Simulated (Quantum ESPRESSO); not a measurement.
# How volume moves the moments of RbMnF3, part 2 of 2

Aim: follow moments and order energies of RbMnF3 with volume.

Quantum ESPRESSO 7.5; PBE with U = 4 eV on Mn d (ortho-atomic projectors); plane waves with GBRV 1.5 PBE potentials, no spin-orbit coupling.

So far, absolute magnetization (μB): step 2 (volume 0.92, ferro +) 5.01.

### 4. Volume 0.92, no spin polarisation

Input file pw.in:

```
&CONTROL
  calculation = 'scf'
  prefix = 'pwscf'
  outdir = './tmp'
  pseudo_dir = './pseudo'
  disk_io = 'nowf'
  tprnfor = .true.
  tstress = .true.
/
&SYSTEM
  ibrav = 0
  celldm(1) = 8
  nat = 5
  ntyp = 3
  ecutwfc = 40
  ecutrho = 280
  nbnd = 32
  occupations = 'smearing'
  smearing = 'fd'
  degauss = 0.00367493
/
&ELECTRONS
  conv_thr = 1d-08
  electron_maxstep = 150
  mixing_beta = 0.3
/
ATOMIC_SPECIES
Rb     85.4678 rb_pbe_v1.uspp.F.UPF
Mn     54.9380 mn_pbe_v1.5.uspp.F.UPF
F      18.9984 f_pbe_v1.4.uspp.F.UPF
CELL_PARAMETERS alat
   0.9723715954306    0.0000000000000    0.0000000000000
   0.0000000000000    0.9723715954306    0.0000000000000
   0.0000000000000    0.0000000000000    0.9723715954306
ATOMIC_POSITIONS crystal
Rb      0.0000000000    0.0000000000    0.0000000000
Mn      0.5000000000    0.5000000000    0.5000000000
F       0.5000000000    0.0000000000    0.5000000000
F       0.5000000000    0.5000000000    0.0000000000
F       0.0000000000    0.5000000000    0.5000000000
K_POINTS automatic
6 6 6 0 0 0
HUBBARD {ortho-atomic}
U Mn-3d 4.0000
```

Command:

```bash
$ OMP_NUM_THREADS=1 mpirun -n 2 pw.x -nk 2 -in pw.in > pw.out
```

Output:

```text
     [... lines left out ...]
Program PWSCF v.7.5 starts
     [... lines left out ...]
     number of atoms/cell      =            5
     [... lines left out ...]
     number of electrons       =        45.00
     number of Kohn-Sham states=           32
     kinetic-energy cutoff     =      40.0000  Ry
     charge density cutoff     =     280.0000  Ry
     scf convergence threshold =      1.0E-08
     [... lines left out ...]
     48 Sym. Ops., with inversion, found
     [... lines left out ...]
     number of k points=    20  Fermi-Dirac smearing, width (Ry)=  0.0037
     [... lines left out ...]
     iteration # 11     ecut=    40.00 Ry     beta= 0.30
     [... lines left out ...]
     Tr[ns(  2)] =   5.49710
     [... lines left out ...]
     the Fermi energy is     7.4053 ev
!    total energy              =    -410.29780528 Ry
     estimated scf accuracy    <          2.4E-10 Ry
     smearing contrib. (-TS)   =      -0.00388463 Ry
     [... lines left out ...]
     convergence has been achieved in  11 iterations
     [... lines left out ...]
     Total force =     0.000000     Total SCF correction =     0.000000
     [... lines left out ...]
          total   stress  (Ry/bohr**3)                   (kbar)     P=       -4.99
     [... lines left out ...]
```

The job ended after 8.7 s (2 MPI ranks of AMD EPYC 9R45, shared host; peak memory 0.21 GiB; 17 s of CPU time).

This step gave:

- smearing term TS: 0.05285 eV
- pressure: -0.4992 GPa
- final state: non-magnetic (no spin polarisation)

### 5. Volume 1.08, ferro +

Changes to pw.in since step 4:

```diff
@@ -16,3 +16,3 @@
   ecutrho = 280
-  nbnd = 32
+  nbnd = 34
   occupations = 'smearing'
@@ -20,2 +20,6 @@
   degauss = 0.00367493
+  nspin = 2
+  starting_magnetization(1) = 0
+  starting_magnetization(2) = 0.3
+  starting_magnetization(3) = 0
 /
@@ -31,5 +35,5 @@
 CELL_PARAMETERS alat
-   0.9723715954306    0.0000000000000    0.0000000000000
-   0.0000000000000    0.9723715954306    0.0000000000000
-   0.0000000000000    0.0000000000000    0.9723715954306
+   1.0257564108864    0.0000000000000    0.0000000000000
+   0.0000000000000    1.0257564108864    0.0000000000000
+   0.0000000000000    0.0000000000000    1.0257564108864
 ATOMIC_POSITIONS crystal
```

Output:

```text
     [... lines left out ...]
Program PWSCF v.7.5 starts
     [... lines left out ...]
     number of atoms/cell      =            5
     [... lines left out ...]
     number of electrons       =        45.00
     number of Kohn-Sham states=           34
     kinetic-energy cutoff     =      40.0000  Ry
     charge density cutoff     =     280.0000  Ry
     scf convergence threshold =      1.0E-08
     [... lines left out ...]
     48 Sym. Ops., with inversion, found
     [... lines left out ...]
     number of k points=    20  Fermi-Dirac smearing, width (Ry)=  0.0037
     [... lines left out ...]
     iteration # 11     ecut=    40.00 Ry     beta= 0.30
     [... lines left out ...]
     Magnetic moment per site  (integrated on atomic sphere of radius R)
     atom   1 (R=0.299)  charge=  7.4297  magn=  0.0005
     atom   2 (R=0.212)  charge= 12.4386  magn=  4.3123
     atom   3 (R=0.212)  charge=  6.7917  magn=  0.0448
     atom   4 (R=0.212)  charge=  6.7917  magn=  0.0448
     atom   5 (R=0.212)  charge=  6.7917  magn=  0.0448
     [... lines left out ...]
     Tr[ns(  2)] (up, down, total) =   4.98621  0.18224  5.16845
     [... lines left out ...]
     the Fermi energy is     6.5699 ev
!    total energy              =    -410.65188398 Ry
     estimated scf accuracy    <          9.9E-10 Ry
     smearing contrib. (-TS)   =      -0.00000000 Ry
     [... lines left out ...]
     total magnetization       =     5.00 Bohr mag/cell
     absolute magnetization    =     5.01 Bohr mag/cell
     convergence has been achieved in  11 iterations
     [... lines left out ...]
     Total force =     0.000000     Total SCF correction =     0.000000
     [... lines left out ...]
          total   stress  (Ry/bohr**3)                   (kbar)     P=       -9.29
     [... lines left out ...]
```

The job ended after 18 s (2 MPI ranks; peak memory 0.38 GiB; 36 s of CPU time).

Read from the output:

- smearing term TS: 3.86e-14 eV
- pressure: -0.9288 GPa
- magnetization: 5 μB
- absolute magnetization: 5.007 μB
- final state: ferromagnetic
- largest moment: 4.312 μB

### 6. Trends

The runs not shown differ from these in the moved quantity alone.

States, by row:

```tsv
volume	ferro +	antiferro q=(0,0,1/2) +-	no spin polarisation
0.92	ferromagnetic	antiferromagnetic	non-magnetic
0.96	ferromagnetic	antiferromagnetic	non-magnetic
1	ferromagnetic	antiferromagnetic	non-magnetic
1.04	ferromagnetic	antiferromagnetic	non-magnetic
1.08	ferromagnetic	antiferromagnetic	non-magnetic
```

Table of largest site moment by volume:

```tsv
volume (factor)	ferro + (μB)	antiferro q=(0,0,1/2) +- (μB)
0.9200	4.18	4.18
0.9600	4.22	4.21
1.0000	4.25	4.25
1.0400	4.28	4.28
1.0800	4.31	4.31
```

The energy less that of the parallel start by volume; values in meV a seeded atom:

```tsv
volume (factor)	antiferro q=(0,0,1/2) +-	no spin polarisation
0.9200	-14.9	4438
0.9600	-11.9	4658
1.0000	-9.57	4854
1.0400	-7.66	5025
1.0800	-6.12	5176
```

Table of energy over the lowest by volume; values in meV an atom:

```tsv
volume (factor)	ferro +	antiferro q=(0,0,1/2) +-	no spin polarisation
0.9200	77.2	74.2	965
0.9600	38.7	36.3	970
1.0000	15.0	13.1	986
1.0400	3.25	1.72	1008
1.0800	1.22	0	1037
```

### 7. Results

| Property | Result |
| --- | --- |
| moment, parallel start | 4.18 to 4.31 μB |
| states met from these starts | antiferromagnetic and ferromagnetic |

In words: The moment of the parallel start goes from 4.18 μB at 0.92 to 4.31 μB at 1.08. The net moment of the cell goes from 5 to 5 μB. The radius of the spheres follows the nearest distance, so part of the change of the site moments is the spheres'. The largest moment of the start antiferro q=(0,0,1/2) +- lies between 4.18 and 4.31 μB. The start antiferro q=(0,0,1/2) +- lies under the parallel one at every finished point, by 6.12 to 14.9 meV a seeded atom.

[Logs and program files are shortened in this print: banners, set-up blocks, solver, clock and traceback lines can be left out without a mark of their own.]

[Logs are printed without paths, hosts, clocks, repeated set-up lines and the standing remarks that a program may print on its own settings, such as how far it seeks lower states.]

[Hosts, paths, dates, database ids (printed as entryN), source tags and the programs' standing remarks are cut or masked in the printed files.]

[Where a cell is said to come from a database of computed structures, the database is the Materials Project.]
